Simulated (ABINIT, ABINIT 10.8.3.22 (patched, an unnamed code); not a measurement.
## AlN (P6_3/mmc): G0W0 on several meshes in ABINIT

Wanted: mesh dependence and cost of G0W0 for AlN (P6_3/mmc).

Program: ABINIT 10.8.3.22 (patched build). Level of theory: LDA and many-body steps on it, plane waves. Results are calculated unless marked as measured.

### Step 1. Starting point

It takes space group P6_3/mmc (No. 194, hexagonal). Conventional cell: a = 3.312 Å, b = 3.312 Å, c = 4.188 Å, α = 90.00°, β = 90.00°, γ = 120.00°. Nearest to Al lie 5 N at 1.91 to 2.09 Å. Nearest to N lie 5 Al at 1.91 to 2.09 Å. Farther neighbours and most contacts between anions are not listed.

The cell and positions are those that the Materials Project relaxed with its own functionals (PBE, PBE+U or r2SCAN), kept fixed. This is not the form that AlN usually takes at ambient conditions.

### Step 2. Empty states on the mesh, 3×3×2 mesh, 78 bands

This step: ABINIT 10.8.3.22 (patched build); DFT, LDA, plane waves, norm-conserving pseudopotentials.

The sums over transitions need many empty states on a uniform mesh; this step solves for them.

The input, run.abi:

```
acell 3*1.0 Angstrom
rprim 
  3.312115741816 -0.000000000004 0.000000000000
  -1.656057870905 2.868376372688 0.000000000000
  0.000000000000 0.000000000000 4.187563000000
ntypat 2
znucl 13 7
natom 4
typat 1 1 2 2
xred 
  0.333333333333 0.666666666667 0.750000000000
  0.666666666667 0.333333333333 0.250000000000
  0.333333333333 0.666666666667 0.250000000000
  0.666666666667 0.333333333333 0.750000000000
pp_dirpath "pseudos"
pseudos "Al.upf, N.upf"
ecut 36
ngkpt 3 3 2
nshiftk 1
shiftk 0 0 0
kptopt 1
chksymbreak 0
iscf -2
irdden 1
istwfk *1
nband 78
nbdbuf 6
tolwfr 1e-09
nstep 60
prtvol 0
indata_prefix "in"
outdata_prefix "out"
tmpdata_prefix "tmp"
```

On the command line:

```bash
> abinit run.abi > log
```

Numbers of over 12 decimals in the logs are rounded to 6 here.

Output:

```text
.Version 10.8.3.22 of ABINIT. v10.8.2 released Aug 2026.

 Symmetries : space group P6_3/m m c (#194); Bravais hP (primitive hexag.)
[... echo of the input left out ...]
== DATASET  1 ==================================================================
-   mpi_nproc: 1, omp_nthreads: -1 (-1 if OMP is not activated)

--- !DatasetInfo
iteration_state: {dtset: 1, }
dimensions: {natom: 4, nkpt: 6, mband: 78, nsppol: 1, nspinor: 1, nspden: 1, mpw: 2794, }
cutoff_energies: {ecut:  36.0, pawecutdg:  -1.0, }
[...]
2.28615    2.35246    2.39215    2.39215    2.42326    2.45255    2.45255    2.45267
   2.48039    2.48039    2.53077    2.53077    2.64951    2.79562    2.79562    2.80153
   2.81409    2.81409    2.85553    2.93163    2.93289    2.95366
 prteigrs : prtvol=0 or 1, do not print more k-points.

== END DATASET(S) ==============================================================
================================================================================

 -outvars: echo values of variables after computation  --------
            nband          78
             nkpt           6
          spgroup         194
 [... the other variables as echoed above ...]

 Calculation completed.
```

It took 25 s on 1 MPI rank of Arm Neoverse V2, shared host; peak memory 0.08 GiB.

This step gave:

```
gap                                                           : 3.298 eV
k of the valence top                                          : 0, 0, 0
k of the conduction bottom                                    : 0, 0, 0
least direct gap                                              : 3.298 eV
k points computed                                             : 6
lowest point of the top converged band, above the valence top : 62.0673 eV
```

On this mesh the gap is 3.298 eV.

The density comes from a self-consistent run that is not shown.

### Step 3. Screening, 3×3×2 mesh, 34 bands, screening to 114.3 eV

The RPA dielectric matrix is built and inverted for each q.

This step: RPA screening on LDA, plane waves, norm-conserving pseudopotentials.

Edit run.abi of step 2 so:

```diff
@@ -22,10 +22,11 @@
 chksymbreak 0
-iscf -2
-irdden 1
 istwfk *1
-nband 78
-nbdbuf 6
-tolwfr 1e-09
-nstep 60
-prtvol 0
+occopt 1
+irdwfk 1
+optdriver 3
+nband 34
+ecuteps 4.2
+inclvkb 2
+awtr 1
+symchi 1
 indata_prefix "in"
```

On the command line:

```bash
> abinit run.abi > log
```

Output:

```text
.Version 10.8.3.22 of ABINIT. v10.8.2 released Aug 2026.

 Symmetries : space group P6_3/m m c (#194); Bravais hP (primitive hexag.)
[... echo of the input left out ...]
== DATASET  1 ==================================================================
-   mpi_nproc: 1, omp_nthreads: -1 (-1 if OMP is not activated)

--- !DatasetInfo
iteration_state: {dtset: 1, }
dimensions: {natom: 4, nkpt: 6, mband: 34, nsppol: 1, nspinor: 1, nspden: 1, mpw: 2794, }
cutoff_energies: {ecut:  36.0, pawecutdg:  -1.0, }
electrons: {nelect:   1.60000000E+01, charge:   0.00000000E+00, occopt:   1.00000000E+00, tsmear:   1.00000000E-02, }

 SCREENING: Calculation of the susceptibility and dielectric matrices

 Based on a program developped by R.W. Godby, V. Olevano, G. Onida, and L. Reining.
 Incorporated in ABINIT by V. Olevano, G.-M. Rignanese, and M. Torrent.
.Using double precision arithmetic ; gwpc =  8

[... cell and pseudopotentials left out ...]
--------------------------------------------------------------------------------

 ==== K-mesh for the wavefunctions ====
 Number of points in the irreducible wedge :     6
[... list of points left out ...]
 Together with 24 symmetry operations and time-reversal symmetry
 yields    18 points in the full Brillouin Zone.

 ==== Q-mesh for the screening function ====
 Number of points in the irreducible wedge :     6
[... list of points left out ...]
 Together with 24 symmetry operations and time-reversal symmetry
 yields    18 points in the full Brillouin Zone.

 setmesh: FFT mesh size selected  =    20x   20x   30
          total number of points  =        12000

 vcoul_init : cutoff-mode = AUXILIARY_FUNCTION
 q-points for optical limit:   1
     1)      0.000010    0.000020    0.000030

- screening: taking advantage of time-reversal symmetry
- Maximum band index for partially occupied states nbvw = 8
- Remaining bands to be divided among processors   nbcw = 26
- Number of bands treated by each node ~26

 Number of electrons calculated from density =   16.0000; Expected =   16.0000
 average of density, n =  0.059596
 r_s =    1.5882
 omega_plasma =   23.5486 [eV]

 calculating chi0 at frequencies [eV] :
  1    0.000000E+00    0.000000E+00
  2    0.000000E+00    2.354864E+01

--------------------------------------------------------------------------------
  q-point number  1        q = ( 0.000000, 0.000000, 0.000000) [r.l.u.]
--------------------------------------------------------------------------------
[... chi0 elements left out ...]
 For q-point:  0.000010 0.000020 0.000030
  dielectric constant =   4.8949
  dielectric constant without local fields =   5.3405

  Average fulfillment of the sum rule on Im[epsilon] for q-point    1 :     42.78  [%]
[... wings left out ...]
  q-point number  2        q = ( 0.333333, 0.000000, 0.000000) [r.l.u.]
--------------------------------------------------------------------------------
[... chi0 elements left out ...]
  Average fulfillment of the sum rule on Im[epsilon] for q-point    2 :     59.39  [%]

 [... 4 further q-points ...]
```

Run time: 4.6 s. Hardware: 1 MPI rank; peak memory 0.12 GiB.

Numbers from this step:

- ε∞ with local fields, on this mesh, along the program's q direction: 4.895
- the same without local fields: 5.340
- plasma frequency: 23.55 eV
- plane waves in the screening matrix: 109

Local fields lower ε∞ by 8 %. On a Γ-centred mesh this coarse the value itself is usually too large, while a short band sum pulls it down.

### Step 4. 3×3×2

The self-energy is evaluated for the states that the input lists, and the levels follow from it, in one-shot runs by the linearised quasiparticle equation.

This step: G0W0 on LDA, plane waves, norm-conserving pseudopotentials.

Edit run.abi of step 3 so:

```diff
@@ -25,8 +25,15 @@
 irdwfk 1
-optdriver 3
+optdriver 4
 nband 34
+gwcalctyp 0
+ecutsigx 36
+symsigma 1
+nkptgw 1
+kptgw 
+  0.0000000000 0.0000000000 0.0000000000
+bdgw 
+  6 10
 ecuteps 4.2
-inclvkb 2
-awtr 1
-symchi 1
+irdscr 1
+ppmodel 1
 indata_prefix "in"
```

On the command line:

```bash
> abinit run.abi > log
```

Output:

```text
.Version 10.8.3.22 of ABINIT. v10.8.2 released Aug 2026.

 Symmetries : space group P6_3/m m c (#194); Bravais hP (primitive hexag.)
[... echo of the input left out ...]
== DATASET  1 ==================================================================
-   mpi_nproc: 1, omp_nthreads: -1 (-1 if OMP is not activated)

--- !DatasetInfo
iteration_state: {dtset: 1, }
dimensions: {natom: 4, nkpt: 6, mband: 34, nsppol: 1, nspinor: 1, nspden: 1, mpw: 2794, }
cutoff_energies: {ecut:  36.0, pawecutdg:  -1.0, }
electrons: {nelect:   1.60000000E+01, charge:   0.00000000E+00, occopt:   1.00000000E+00, tsmear:   1.00000000E-02, }

 SIGMA: Calculation of the GW corrections

 Based on a program developped by R.W. Godby, V. Olevano, G. Onida, and L. Reining.
 Incorporated in ABINIT by V. Olevano, G.-M. Rignanese, and M. Torrent.
.Using double precision arithmetic ; gwpc =  8

[... cell and pseudopotentials left out ...]
--------------------------------------------------------------------------------

 ==== K-mesh for the wavefunctions ====
 Number of points in the irreducible wedge :     6
[... list of points left out ...]
 Together with 24 symmetry operations and time-reversal symmetry
 yields    18 points in the full Brillouin Zone.

 ==== Q-mesh for screening function ====
 Number of points in the irreducible wedge :     6
[... list of points left out ...]
 Together with 24 symmetry operations and time-reversal symmetry
 yields    18 points in the full Brillouin Zone.

 vcoul_init : cutoff-mode = AUXILIARY_FUNCTION
 q-points for optical limit:   1
     1)      0.000010    0.000020    0.000030
 setmesh: FFT mesh size selected  =    36x   36x   48
          total number of points  =        62208

 Number of electrons calculated from density =   16.0000; Expected =   16.0000
 average of density, n =  0.059596
 r_s =    1.5882
 omega_plasma =   23.5486 [eV]

 === KS Band Gaps ===
  >>>> For spin  1
   Minimum direct gap =   3.2978 [eV], located at k-point      :   0.0000  0.0000  0.0000
   Fundamental gap    =   3.2978 [eV], Top of valence bands at :   0.0000  0.0000  0.0000
                                       Bottom of conduction at :   0.0000  0.0000  0.0000
 SIGMA fundamental parameters:
 PLASMON POLE MODEL  1
 number of plane-waves for SigmaX                 2763
 number of plane-waves for SigmaC and W            109
 number of plane-waves for wavefunctions          2763
 number of bands                                    34
 number of independent spin polarizations            1
 number of spinorial components                      1
 number of k-points in IBZ                           6
 number of q-points in IBZ                           6
 number of symmetry operations                      24
 number of k-points in BZ                           18
 number of q-points in BZ                           18
 number of frequencies for dSigma/dE                 9
 frequency step for dSigma/dE [eV]                0.25
 number of omega for Sigma on real axis              0
 max omega for Sigma on real axis  [eV]           0.00
 zcut for avoiding poles [eV]                     0.10

 EPSILON^-1 parameters (SCR file):
 dimension of the eps^-1 matrix on file            109
 dimension of the eps^-1 matrix used               109
 number of plane-waves for wavefunctions          2763
 number of bands                                    34
 number of q-points in IBZ                           6
 number of frequencies                               2
 number of real frequencies                          1
 number of imag frequencies                          1

 matrix elements of self-energy operator (all in [eV])

 Perturbative Calculation

--- !SelfEnergy_ee
iteration_state: {dtset: 1, }
kpoint     : [   0.000,    0.000,    0.000, ]
spin       : 1
KS_gap     :    3.298
QP_gap     :    4.402
Delta_QP_KS:    1.104
data: !SigmaeeData |
     Band     E0 <VxcDFT>   SigX SigC(E0)      Z dSigC/dE  Sig(E)    E-E0       E
        6   5.877 -16.550 -20.610   3.846   0.796  -0.257 -16.720  -0.171   5.706
        7   5.877 -16.550 -20.610   3.846   0.796  -0.257 -16.720  -0.171   5.706
        8   7.479 -17.371 -20.916   3.674   0.799  -0.251 -17.268   0.103   7.582
        9  10.777 -12.544  -7.617  -3.457   0.821  -0.217 -11.337   1.207  11.984
       10  11.740 -10.531  -5.315  -3.698   0.834  -0.200  -9.265   1.265  13.005

== END DATASET(S) ==============================================================
================================================================================

 -outvars: echo values of variables after computation  --------
           etotal      0.0000000000E+00
            nband          34
             nkpt           6
          spgroup         194
 [... the other variables as echoed above ...]

 Calculation completed.
```

Wall time 2.3 s (1 MPI rank); peak memory 0.13 GiB.

Numbers from this step:

* G0W0 gap on the points computed: 4.402 eV
* starting gap on the mesh: 3.298 eV
* k of the valence top: 0, 0, 0
* k of the conduction bottom: 0, 0, 0
* Z at the valence top: 0.799
* Z at the conduction bottom: 0.821
* least direct G0W0 gap on the computed points: 4.402 eV

The gap on the mesh goes from 3.30 eV to 4.40 eV, a correction of +1.10 eV.

### Step 5. Empty states on the mesh, 3×3×4 mesh, 38 bands

This step: DFT, LDA, plane waves, norm-conserving pseudopotentials.

Edit run.abi of step 4 so:

```diff
@@ -17,3 +17,3 @@
 ecut 36
-ngkpt 3 3 2
+ngkpt 3 3 4
 nshiftk 1
@@ -22,18 +22,10 @@
 chksymbreak 0
+iscf -2
+irdden 1
 istwfk *1
-occopt 1
-irdwfk 1
-optdriver 4
-nband 34
-gwcalctyp 0
-ecutsigx 36
-symsigma 1
-nkptgw 1
-kptgw 
-  0.0000000000 0.0000000000 0.0000000000
-bdgw 
-  6 10
-ecuteps 4.2
-irdscr 1
-ppmodel 1
+nband 38
+nbdbuf 4
+tolwfr 1e-09
+nstep 60
+prtvol 0
 indata_prefix "in"
```

On the command line:

```bash
> abinit run.abi > log
```

Output:

```text
.Version 10.8.3.22 of ABINIT. v10.8.2 released Aug 2026.

 Symmetries : space group P6_3/m m c (#194); Bravais hP (primitive hexag.)
[... echo of the input left out ...]
== DATASET  1 ==================================================================
-   mpi_nproc: 1, omp_nthreads: -1 (-1 if OMP is not activated)

--- !DatasetInfo
iteration_state: {dtset: 1, }
dimensions: {natom: 4, nkpt: 9, mband: 38, nsppol: 1, nspinor: 1, nspden: 1, mpw: 2799, }
cutoff_energies: {ecut:  36.0, pawecutdg:  -1.0, }
[...]
0.71188    0.74011    0.86446    0.86446    0.90598    0.94189    1.09291    1.09464
   1.16813    1.16813    1.25532    1.25532    1.43800    1.43800    1.45197    1.56929
   1.56929    1.62201    1.66721    1.66721    1.69633    1.69633
 prteigrs : prtvol=0 or 1, do not print more k-points.

== END DATASET(S) ==============================================================
================================================================================

 -outvars: echo values of variables after computation  --------
            nband          38
             nkpt           9
          spgroup         194
 [... the other variables as echoed above ...]

 Calculation completed.
```

Elapsed: 14 s, on 1 MPI rank; peak memory 0.07 GiB.

This step gave:

```yaml
gap: 3.298 eV
k_of_the_valence_top: 0, 0, 0
k_of_the_conduction_bottom: 0, 0, 0
least_direct_gap: 3.298 eV
k_points_computed: 9
lowest_point_of_the_top_converged_band_above_the_valence_top: 31.30 eV
```

On this mesh the gap is 3.298 eV.

(Part 1 of 2 ends here.)

[Paths, hosts, dates, memory and timing lines, banners, echoed tables and standing remarks are left out of the program output.]

[Logs are printed without paths, hosts, clocks, repeated set-up lines and the standing remarks that a program may print on its own settings, such as how far it seeks lower states.]

[Runs of the session that timed out or met a known fault of the program may be left out.]

[Hosts, paths, dates, database ids (printed as entryN), source tags and the programs' standing remarks are cut or masked in the printed files.]

[G0W0 gaps are taken among the corrected bands and points alone; a level outside them can change the order at an edge.]

[Where the unnamed code stands beside ABINIT at settings called matched, ABINIT's density can come from a denser mesh and the files from another edition; pairs whose starting gaps differed by over 0.03 eV were left out, so agreement reads better than it is.]
